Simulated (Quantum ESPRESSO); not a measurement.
# Bands by layer and vacuum level of the (100) face of bcc Na (8-atom slab), part 7 of 9

Aim: the bands that angle-resolved photoemission would see on the (100) face of bcc Na (8-atom slab), and the vacuum level.

Quantum ESPRESSO 7.5; DFT, PBEsol, plane waves, ultrasoft GBRV pseudopotentials, scalar-relativistic.

So far, work function, upper face (eV): step 4 (planar potential and vacuum level) 2.63; step 8 (before relaxation: planar potential) 2.63.

## 10. Before relaxation: bands

The bands are solved at chosen points on the fixed potential, and their plane-wave coefficients give each state's share by layer.

Input file bands.in:

```
&control
  calculation = 'bands'
  prefix = 'pes'
  outdir = './tmp'
  pseudo_dir = './pp'
  verbosity = 'high'
/
&system
  ibrav = 0
  nat = 8
  ntyp = 1
  ecutwfc = 40.0
  ecutrho = 200.0
  occupations = 'smearing'
  nbnd = 54
  smearing = 'fd'
  degauss = 0.00367
/
&electrons
  conv_thr = 4.8e-08
  mixing_beta = 0.3
  electron_maxstep = 120
  mixing_mode = 'local-TF'
  diago_full_acc = .true.
/
ATOMIC_SPECIES
Na 22.9898 na_pbesol_v1.5.uspp.F.UPF
CELL_PARAMETERS angstrom
 4.282000000 0.000000000 0.000000000
 0.000000000 4.282000000 0.000000000
 0.000000000 0.000000000 27.987000000
ATOMIC_POSITIONS crystal
Na 1.000000000 1.000000000 0.767749312
Na 0.500000000 0.500000000 0.691249509
Na 1.000000000 1.000000000 0.614749705
Na 0.500000000 0.500000000 0.538249902
Na 1.000000000 1.000000000 0.461750098
Na 0.500000000 0.500000000 0.385250295
Na 1.000000000 1.000000000 0.308750491
Na 0.500000000 0.500000000 0.232250688
K_POINTS crystal
48
 0.50000000 0.50000000 0.00000000 1
 0.47500000 0.47500000 0.00000000 1
 0.45000000 0.45000000 0.00000000 1
 0.42500000 0.42500000 0.00000000 1
 0.40000000 0.40000000 0.00000000 1
 0.37500000 0.37500000 0.00000000 1
 ! [... 40 more points ...]
 0.50000000 0.42857143 0.00000000 1
 0.50000000 0.46428571 0.00000000 1
```

Started as:

```console
$ OMP_NUM_THREADS=1 mpirun -n 4 pw.x -nk 4 -in bands.in > bands.out
```

The log of the run:

```text
[banner, memory and clock lines left out]
Program PWSCF v.7.5 starts

          URL

     Atomic positions and unit cell read from directory:
     ./tmp/pes.save/

     Message from routine setup:
     using ibrav=0 with symmetry is DISCOURAGED, use correct ibrav instead

     G-vector sticks info

     bravais-lattice index     =            0
     lattice parameter (alat)  =       8.0918  a.u.
     unit-cell volume          =    3462.9504 (a.u.)^3
     number of atoms/cell      =            8
     number of atomic types    =            1
     number of electrons       =        72.00
     number of Kohn-Sham states=           54
     kinetic-energy cutoff     =      40.0000  Ry
     charge density cutoff     =     200.0000  Ry
     Exchange-correlation= SLA  PW   PSX  PSC
                           (   1   4  10   8   0   0   0)

     celldm(1)=   8.091807  celldm(2)=   0.000000  celldm(3)=   0.000000
     celldm(4)=   0.000000  celldm(5)=   0.000000  celldm(6)=   0.000000

     crystal axes: (cart. coord. in units of alat)
               a(1) = (   1.000000   0.000000   0.000000 )
               a(2) = (   0.000000   1.000000   0.000000 )
               a(3) = (   0.000000   0.000000   6.535965 )

     reciprocal axes: (cart. coord. in units 2 pi/alat)
               b(1) = (  1.000000  0.000000  0.000000 )
               b(2) = (  0.000000  1.000000  0.000000 )
               b(3) = (  0.000000  0.000000  0.153000 )

     PseudoPot. # 1 for Na read from file:
     ./pp/na_pbesol_v1.5.uspp.F.UPF
     Pseudo is Ultrasoft, Zval =  9.0
     Generated by new atomic code, or converted to UPF format
     Using radial grid of  819 points,  5 beta functions with:
                l(1) =   0
                l(2) =   0
                l(3) =   1
                l(4) =   1
                l(5) =   2
     Q(r) pseudized with  8 coefficients,  rinner =    1.250   1.250   1.250
                                                       1.250   1.250

     atomic species   valence    mass     pseudopotential
     Na                9.00    22.98980     Na( 1.00)

     16 Sym. Ops., with inversion, found ( 8 have fractional translation)

                                    s                        frac. trans.

      isym =  1     identity

 cryst.   s( 1) = (     1          0          0      )
                  (     0          1          0      )
                  (     0          0          1      )

 cart.    s( 1) = (  1.0000000  0.0000000  0.0000000 )
                  (  0.0000000  1.0000000  0.0000000 )
                  (  0.0000000  0.0000000  1.0000000 )

      isym =  2     180 deg rotation - cart. axis [0,0,1]

 cryst.   s( 2) = (    -1          0          0      )
                  (     0         -1          0      )
                  (     0          0          1      )

 cart.    s( 2) = ( -1.0000000  0.0000000  0.0000000 )
                  (  0.0000000 -1.0000000  0.0000000 )
                  (  0.0000000  0.0000000  1.0000000 )

      isym =  3     180 deg rotation - cart. axis [0,1,0]

 cryst.   s( 3) = (    -1          0          0      )    f =(  0.5000000 )
                  (     0          1          0      )       (  0.5000000 )
                  (     0          0         -1      )       (  0.0000000 )

 cart.    s( 3) = ( -1.0000000  0.0000000  0.0000000 )    f =(  0.5000000 )
                  (  0.0000000  1.0000000  0.0000000 )       (  0.5000000 )
                  (  0.0000000  0.0000000 -1.0000000 )       (  0.0000000 )

      isym =  4     180 deg rotation - cart. axis [1,0,0]

 cryst.   s( 4) = (     1          0          0      )    f =(  0.5000000 )
                  (     0         -1          0      )       (  0.5000000 )
                  (     0          0         -1      )       (  0.0000000 )

 cart.    s( 4) = (  1.0000000  0.0000000  0.0000000 )    f =(  0.5000000 )
                  (  0.0000000 -1.0000000  0.0000000 )       (  0.5000000 )
                  (  0.0000000  0.0000000 -1.0000000 )       (  0.0000000 )

      isym =  5     180 deg rotation - cart. axis [1,1,0]

 cryst.   s( 5) = (     0          1          0      )    f =(  0.5000000 )
                  (     1          0          0      )       (  0.5000000 )
                  (     0          0         -1      )       (  0.0000000 )

 cart.    s( 5) = (  0.0000000  1.0000000  0.0000000 )    f =(  0.5000000 )
                  (  1.0000000  0.0000000  0.0000000 )       (  0.5000000 )
                  (  0.0000000  0.0000000 -1.0000000 )       (  0.0000000 )

      isym =  6     180 deg rotation - cart. axis [1,-1,0]

 cryst.   s( 6) = (     0         -1          0      )    f =(  0.5000000 )
                  (    -1          0          0      )       (  0.5000000 )
                  (     0          0         -1      )       (  0.0000000 )

 cart.    s( 6) = (  0.0000000 -1.0000000  0.0000000 )    f =(  0.5000000 )
                  ( -1.0000000  0.0000000  0.0000000 )       (  0.5000000 )
                  (  0.0000000  0.0000000 -1.0000000 )       (  0.0000000 )

      isym =  7      90 deg rotation - cart. axis [0,0,-1]

 cryst.   s( 7) = (     0         -1          0      )
                  (     1          0          0      )
                  (     0          0          1      )

 cart.    s( 7) = (  0.0000000  1.0000000  0.0000000 )
                  ( -1.0000000  0.0000000  0.0000000 )
                  (  0.0000000  0.0000000  1.0000000 )

      isym =  8      90 deg rotation - cart. axis [0,0,1]

 cryst.   s( 8) = (     0          1          0      )
                  (    -1          0          0      )
                  (     0          0          1      )

 cart.    s( 8) = (  0.0000000 -1.0000000  0.0000000 )
                  (  1.0000000  0.0000000  0.0000000 )
                  (  0.0000000  0.0000000  1.0000000 )

      isym =  9     inversion

 cryst.   s( 9) = (    -1          0          0      )    f =(  0.5000000 )
[...]
cart.    s( 9) = ( -1.0000000  0.0000000  0.0000000 )    f =(  0.5000000 )
[...]
isym = 10     inv. 180 deg rotation - cart. axis [0,0,1]

 cryst.   s(10) = (     1          0          0      )    f =(  0.5000000 )
[...]
cart.    s(10) = (  1.0000000  0.0000000  0.0000000 )    f =(  0.5000000 )
[...]
isym = 11     inv. 180 deg rotation - cart. axis [0,1,0]

 cryst.   s(11) = (     1          0          0      )
[...]
cart.    s(11) = (  1.0000000  0.0000000  0.0000000 )
[...]
isym = 12     inv. 180 deg rotation - cart. axis [1,0,0]

 cryst.   s(12) = (    -1          0          0      )
[...]
k(   16) = (   0.1250000   0.1250000   0.0000000), wk =   0.0416667
[...]
cryst. coord.
[...]
k(   41) = (   0.5000000   0.2142857   0.0000000), wk =   0.0416667
        k(   42) = (   0.5000000   0.2500000   0.0000000), wk =   0.0416667
        k(   43) = (   0.5000000   0.2857143   0.0000000), wk =   0.0416667
        k(   44) = (   0.5000000   0.3214286   0.0000000), wk =   0.0416667
        k(   45) = (   0.5000000   0.3571429   0.0000000), wk =   0.0416667
        k(   46) = (   0.5000000   0.3928571   0.0000000), wk =   0.0416667
        k(   47) = (   0.5000000   0.4285714   0.0000000), wk =   0.0416667
        k(   48) = (   0.5000000   0.4642857   0.0000000), wk =   0.0416667

     Dense  grid:   165439 G-vectors     FFT dimensions: (  40,  40, 240)

     Smooth grid:   118393 G-vectors     FFT dimensions: (  36,  36, 216)

     Dynamical RAM for                 wfc:      12.19 MB

     Dynamical RAM for     wfc (w. buffer):      12.19 MB

     Dynamical RAM for           str. fact:       2.52 MB

     Dynamical RAM for           local pot:       0.00 MB

     Dynamical RAM for          nlocal pot:      23.48 MB

     Dynamical RAM for                qrad:       0.81 MB

     Dynamical RAM for          rho,v,vnew:      16.36 MB

     Dynamical RAM for           G-vectors:      10.37 MB

     Dynamical RAM for          h,s,v(r/c):       0.53 MB

     Dynamical RAM for          <psi|beta>:       0.09 MB

     Dynamical RAM for                 psi:      24.38 MB

     Dynamical RAM for                hpsi:      24.38 MB

     Dynamical RAM for                spsi:      24.38 MB

     Dynamical RAM for      wfcinit/wfcrot:      24.45 MB

     Dynamical RAM for           addusdens:      73.84 MB

     The potential is recalculated from file :
     ./tmp/pes.save/charge-density

     Starting wfcs are   40 randomized atomic wfcs +   14 random wfcs

     Band Structure Calculation
     Davidson diagonalization with overlap

     Computing kpt #:     1  of    12 on this pool

     Computing kpt #:     2  of    12 on this pool

     Computing kpt #:     3  of    12 on this pool

     Computing kpt #:     4  of    12 on this pool

     Computing kpt #:     5  of    12 on this pool

     Computing kpt #:     6  of    12 on this pool

     Computing kpt #:     7  of    12 on this pool

     Computing kpt #:     8  of    12 on this pool

     Computing kpt #:     9  of    12 on this pool

     Computing kpt #:    10  of    12 on this pool

     Computing kpt #:    11  of    12 on this pool

     Computing kpt #:    12  of    12 on this pool

     ethr =  6.67E-11,  avg # of iterations = 50.6

     End of band structure calculation

          k = 0.5000 0.5000 0.0000 ( 14888 PWs)   bands (ev):

   -53.3346 -53.3346 -52.9497 -52.9497 -52.9479 -52.9479 -52.9240 -52.9240
   -25.4241 -25.4241 -25.4123 -25.4123 -25.4123 -25.4123 -25.0433 -25.0433
   -25.0429 -25.0429 -25.0341 -25.0341 -25.0334 -25.0334 -25.0298 -25.0298
   -25.0286 -25.0286 -25.0149 -25.0149 -25.0078 -25.0078 -25.0019 -25.0019
     0.6855   0.6855   0.9557   0.9557   1.1241   1.1241   1.4139   1.4139
     1.4238   1.4238   1.9017   1.9017   2.0634   2.0634   2.4962   2.4962
     2.8558   2.8558   3.4640   3.4640   3.7454   3.7454

          k = 0.4750 0.4750 0.0000 ( 14870 PWs)   bands (ev):

   -53.3346 -53.3346 -52.9497 -52.9497 -52.9479 -52.9479 -52.9240 -52.9240
   -25.4241 -25.4241 -25.4123 -25.4123 -25.4123 -25.4123 -25.0433 -25.0433
   -25.0429 -25.0429 -25.0342 -25.0341 -25.0336 -25.0335 -25.0298 -25.0296
   -25.0286 -25.0285 -25.0150 -25.0149 -25.0078 -25.0077 -25.0019 -25.0019
     0.4600   0.6950   0.7371   0.9652   1.1365   1.2071   1.3609   1.4333
     1.4427   1.6417   1.8186   1.9617   2.0730   2.1119   2.4427   2.6934
     2.7847   2.8654   3.3847   3.5948   3.7321   3.7552

          k = 0.4500 0.4500 0.0000 ( 14866 PWs)   bands (ev):

   -53.3346 -53.3346 -52.9497 -52.9497 -52.9479 -52.9479 -52.9240 -52.9240
   -25.4242 -25.4242 -25.4122 -25.4122 -25.4122 -25.4122 -25.0432 -25.0431
   -25.0428 -25.0427 -25.0344 -25.0344 -25.0339 -25.0336 -25.0297 -25.0290
   -25.0286 -25.0282 -25.0153 -25.0148 -25.0078 -25.0074 -25.0020 -25.0019
[...]
2.8943   2.9882   3.1775   3.7832   3.7844   3.7884

          k = 0.4250 0.4250 0.0000 ( 14854 PWs)   bands (ev):

[...]
2.9425   2.9647   3.2842   3.7079   3.8331   3.9537

          k = 0.4000 0.4000 0.0000 ( 14844 PWs)   bands (ev):

[...]
3.0100   3.3610   3.4736   3.4753   3.9013   4.1671

          k = 0.3750 0.3750 0.0000 ( 14840 PWs)   bands (ev):

[...]
3.2606   3.3855   3.6193   3.7795   3.9890   4.0405

          k = 0.3500 0.3500 0.0000 ( 14862 PWs)   bands (ev):

[...]
3.6230   3.6660   3.8421   3.9017   4.0962   4.1577

          k = 0.3250 0.3250 0.0000 ( 14826 PWs)   bands (ev):

[...]
3.5040   3.9343   3.9529   4.1296   4.2229   4.3662

          k = 0.3000 0.3000 0.0000 ( 14802 PWs)   bands (ev):

[...]
3.4729   3.7075   4.0853   4.3692   4.6523   4.7164

          k = 0.2750 0.2750 0.0000 ( 14762 PWs)   bands (ev):

[...]
3.5296   3.6371   4.2551   4.5350   4.5820   4.7478

          k = 0.2500 0.2500 0.0000 ( 14756 PWs)   bands (ev):

[...]
3.7054   3.8207   4.3922   4.4208   4.5674   4.7204

          k = 0.2250 0.2250 0.0000 ( 14785 PWs)   bands (ev):

[...]
3.8943   4.0237   4.2309   4.3378   4.6741   4.9255

          k = 0.2000 0.2000 0.0000 ( 14771 PWs)   bands (ev):

[...]
3.9956   4.1825   4.1999   4.2463   4.8927   5.1501

          k = 0.1750 0.1750 0.0000 ( 14779 PWs)   bands (ev):

[...]
3.9155   4.0496   4.4006   4.4883   5.1306   5.3943

          k = 0.1500 0.1500 0.0000 ( 14793 PWs)   bands (ev):

[...]
3.9450   4.0125   4.6476   4.7499   5.3800   5.6581

          k = 0.1250 0.1250 0.0000 ( 14757 PWs)   bands (ev):

[...]
4.2245   4.2700   4.9114   5.0310   5.5599   5.5829

[...]
k = 0.5000 0.2143 0.0000 ( 14796 PWs)   bands (ev):

[...]
4.0184   4.0184   4.1653   4.1653   4.6765   4.6765

          k = 0.5000 0.2500 0.0000 ( 14838 PWs)   bands (ev):

[...]
3.7132   3.7132   4.0704   4.0704   4.4255   4.4255

          k = 0.5000 0.2857 0.0000 ( 14826 PWs)   bands (ev):

[...]
3.5389   3.5389   3.8060   3.8060   4.3924   4.3924

          k = 0.5000 0.3214 0.0000 ( 14866 PWs)   bands (ev):

[...]
3.3754   3.3754   3.7125   3.7125   4.0386   4.0386

          k = 0.5000 0.3571 0.0000 ( 14840 PWs)   bands (ev):

[...]
3.1710   3.1710   3.6068   3.6068   3.9132   3.9132

          k = 0.5000 0.3929 0.0000 ( 14848 PWs)   bands (ev):

[...]
3.1931   3.1931   3.3388   3.3388   3.9877   3.9877

          k = 0.5000 0.4286 0.0000 ( 14864 PWs)   bands (ev):

[...]
0.3344   0.3344   0.6141   0.6141   1.0922   1.0922   1.5512   1.5512
     1.7280   1.7280   1.8363   1.8363   2.3045   2.3045   2.4977   2.4977
     2.9910   2.9910   3.3995   3.3995   3.8878   3.8878

          k = 0.5000 0.4643 0.0000 ( 14888 PWs)   bands (ev):

   -53.3346 -53.3346 -52.9497 -52.9497 -52.9479 -52.9479 -52.9240 -52.9240
   -25.4242 -25.4242 -25.4123 -25.4123 -25.4123 -25.4123 -25.0433 -25.0433
   -25.0429 -25.0429 -25.0341 -25.0341 -25.0335 -25.0335 -25.0297 -25.0297
   -25.0286 -25.0286 -25.0150 -25.0150 -25.0077 -25.0077 -25.0019 -25.0019
     0.5556   0.5556   0.8309   0.8309   1.2740   1.2740   1.3016   1.3016
     1.5624   1.5624   1.9233   1.9233   2.0603   2.0603   2.5666   2.5666
     2.8365   2.8365   3.4811   3.4811   3.7557   3.7557

     XML data file, pseudopotentials, collected wavefunctions

                                        0.00s GPU  (     523 calls)
```

Wall time 1.9 min (4 MPI ranks of Arm Neoverse V2, shared host).

A(k,E), total over k along the path and E. Zero: Fermi level.

Values in eV⁻¹, 12 rows by 16 columns, each cell a mean:
```
4.6 5.3 3.7 4.5 4.9 1.7 0.4 1.2 3.0 3.0 2.3 2.1 2.4 3.7 5.9 4.9
7.7 5.5 5.0 4.2 1.7 1.4 1.9 1.7 2.5 2.5 2.4 2.1 2.4 2.2 4.3 7.0
6.1 4.3 2.5 1.2 1.2 1.1 1.2 1.1 1.3 3.0 2.6 2.5 2.8 2.3 3.3 6.2
0.9 2.0 1.4 1.3 1.2 1.1 1.1 1.1 1.2 1.4 3.3 3.8 3.0 4.2 4.3 0.9
0.1 0.9 2.1 1.5 1.4 1.2 1.0 1.1 1.4 1.4 2.5 4.2 4.0 2.1 0.2 0.1
0.0 0.0 0.8 2.1 1.6 1.8 1.4 1.7 1.6 2.1 1.4 0.2 0.1 0.1 0.0 0.0
0.0 0.0 0.0 0.3 1.8 2.2 2.4 2.3 2.1 0.8 0.1 0.0 0.0 0.0 0.0 0.0
0.0 0.0 0.0 0.0 0.0 0.1 0.2 0.2 0.1 0.0 0.0 0.0 0.0 0.0 0.0 0.0
0.0 0.0 0.0 0.0 0.0 0.0 0.0 0.0 0.0 0.0 0.0 0.0 0.0 0.0 0.0 0.0
0.0 0.0 0.0 0.0 0.0 0.0 0.0 0.0 0.0 0.0 0.0 0.0 0.0 0.0 0.0 0.0
0.0 0.0 0.0 0.0 0.0 0.0 0.0 0.0 0.0 0.0 0.0 0.0 0.0 0.0 0.0 0.0
0.0 0.0 0.0 0.0 0.0 0.0 0.0 0.0 0.0 0.0 0.0 0.0 0.0 0.0 0.0 0.0
```
Columns: k along the path (Å⁻¹) from 0 to 2.50; rows upwards: E (eV) from -7.7 to 3.28.

Peaks of A(k,E) at the labelled points: for each region the eleven nearest the zero at most, each over 6 % of that point's highest, and the highest may be left out; weight and spread sum the levels within three half widths or 0.3 eV, so near peaks share levels. Peaks of the spectral function, the first 40 of 72 rows:

```csv
point,weight on,E (eV),A (1/eV),weight near the peak,rms spread of levels (eV)
M,total,0.82,13.21,4,0.135
M,total,1.1,14.56,6,0.181
M,total,1.26,14.65,6,0.189
M,total,1.56,26.05,6,0.139
M,total,2.04,14.27,4,0.081
M,total,2.2,14.26,4,0.081
M,total,2.64,13.36,2,0
M,total,3,13.21,2,0
M,top,0.82,1.812,0.884,0.123
M,top,1.1,4.287,1.157,0.15
M,top,1.26,2.333,1.498,0.208
M,top,1.56,8.018,1.517,0.113
M,top,2.04,3.906,1.068,0.081
M,top,2.2,3.734,1.068,0.081
M,top,2.64,4.191,0.631,0
M,top,3,3.777,0.569,0
M,middle,0.82,7.654,1.569,0.115
M,middle,1.1,3.379,2.744,0.204
M,middle,1.26,7.922,1.961,0.149
M,middle,1.56,7.223,2.262,0.148
M,middle,2.04,5.855,1.61,0.081
M,middle,2.2,5.531,1.61,0.081
M,middle,2.64,3.806,0.567,0
M,middle,3,3.278,0.494,0
Γ,total,-3.06,6.361,1,0
Γ,total,-2.76,6.418,2,0.15
Γ,total,-2.24,6.492,1,0
Γ,total,-1.56,6.437,1,0
Γ,total,-0.76,6.25,1,0
Γ,total,0.12,6.415,1,0
Γ,total,0.98,6.305,1,0
Γ,total,1.88,6.413,1,0
Γ,total,2.32,6.328,1,0
Γ,top,-3.06,0.86,0.129,0
Γ,top,-2.76,1.984,0.444,0.136
Γ,top,-2.24,2.103,0.325,0
Γ,top,-1.56,1.701,0.264,0
Γ,top,-0.76,1.843,0.295,0
Γ,top,0.12,2.213,0.345,0
Γ,top,0.98,2.007,0.319,0
```

Levels are drawn here with a half width of 0.05 eV, so heights of A(k,E) don't compare between steps with other widths.

(Continued in part 8 of 9.)

[Logs are printed without paths, hosts, clocks, repeated set-up lines and the standing remarks that a program may print on its own settings, such as how far it seeks lower states.]

[Hosts, paths, dates, database ids (printed as entryN), source tags and the programs' standing remarks are cut or masked in the printed files.]

[Maps of the electrostatic potential energy from the unnamed code leave out the sawtooth potential of an applied field or a dipole correction, so their vacuum need not be flat; work functions include it.]
